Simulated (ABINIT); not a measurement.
WS2 (Tungstenite), treated twice.

Symmetry: P6_3/mmc, No. 194, hexagonal system. Conventional cell: a = 3.153 Å, b = 3.153 Å, c = 12.323 Å, α = 90.00°, β = 90.00°, γ = 120.00°. Nearest to W lie 6 S at 2.40 Å. S has 3 W at 2.40 Å nearest. Farther neighbours and most contacts between anions are not listed.

```xyz
6
Lattice="3.1532 0.0000 0.0000 -1.5766 2.7308 0.0000 0.0000 0.0000 12.3230" Properties=species:S:1:pos:R:3 pbc="T T T"
W     0.0000    1.8205    3.0808
W     1.5766    0.9103    9.2423
S     0.0000    1.8205    7.6711
S     1.5766    0.9103    1.5096
S     0.0000    1.8205   10.8134
S     1.5766    0.9103    4.6519
```

The cell and positions come from the Crystallography Open Database and are kept as given unless a step says otherwise. Spin-orbit coupling is left out unless a run names it.

The first (ABINIT, G0W0 on LDA, norm-conserving files, 3×3×1 mesh, 346 bands, screening to 179.6 eV, Godby-Needs plasmon pole) moved the gap on the mesh from 1.26 eV to 1.99 eV.

Question: What gap does the second give (ABINIT, evGW on LDA, norm-conserving files, 3×3×1 mesh, 346 bands, screening to 179.6 eV, Godby-Needs plasmon pole, carried to self-consistency)?

2.14 eV, that is +0.15 eV from the first. Updating W too weakens the screening and widens the gap further.

A denser mesh or path gives a starting gap of 0.91 eV: the GW mesh misses a band edge, so its gaps are not the fundamental one.

The 3×3×1 mesh is coarse for this cell, which bears on the long-range parts of exchange and screening.

Measured cost of this study's runs, whether or not they are used above (ABINIT, LDA, WS2, 6 atoms, cutoff 29 Ha), on shared hosts:

| run | k-mesh | bands | screening cutoff | frequencies | hardware | runs | wall time |
| --- | --- | --- | --- | --- | --- | --- | --- |
| SCF | 6×6×2 | – | – | – | 4 MPI ranks of Arm Neoverse V1 | 1 | 37 s |
| states at fixed density | 3×3×1 | 380 | – | – | 3 MPI ranks of Arm Neoverse V1 | 1 | 2.5 min |
| screening | 3×3×1 | 346 | 6.6 Ha | plasmon pole | 4 MPI ranks of Arm Neoverse V1 | 1 | 83 s |
| G0W0 self-energy | 3×3×1 | 346 | 6.6 Ha | plasmon pole | 4 MPI ranks of Arm Neoverse V1 | 1 | 42 s |
| screening, one cycle | 3×3×1 | 346 | 6.6 Ha | plasmon pole | 4 MPI ranks of Arm Neoverse V1 | 4 | 37 to 53 s each |
| evGW self-energy, one cycle | 3×3×1 | 346 | 6.6 Ha | plasmon pole | 4 MPI ranks of Arm Neoverse V1 | 2 | 5.9 min each |

Each time is that of one step. Some steps read the files of earlier runs, which need not all be listed here.

[Paths, hosts, dates, memory and timing lines, banners, echoed tables and standing remarks are left out of the program output.]

[Logs are printed without paths, hosts, clocks, repeated set-up lines and the standing remarks that a program may print on its own settings, such as how far it seeks lower states.]

[Runs of the session that timed out or met a known fault of the program may be left out.]

[Hosts, paths, dates, database ids (printed as entryN), source tags and the programs' standing remarks are cut or masked in the printed files.]

[G0W0 gaps are taken among the corrected bands and points alone; a level outside them can change the order at an edge.]

[Where the unnamed code stands beside ABINIT at settings called matched, ABINIT's density can come from a denser mesh and the files from another edition; pairs whose starting gaps differed by over 0.03 eV were left out, so agreement reads better than it is.]
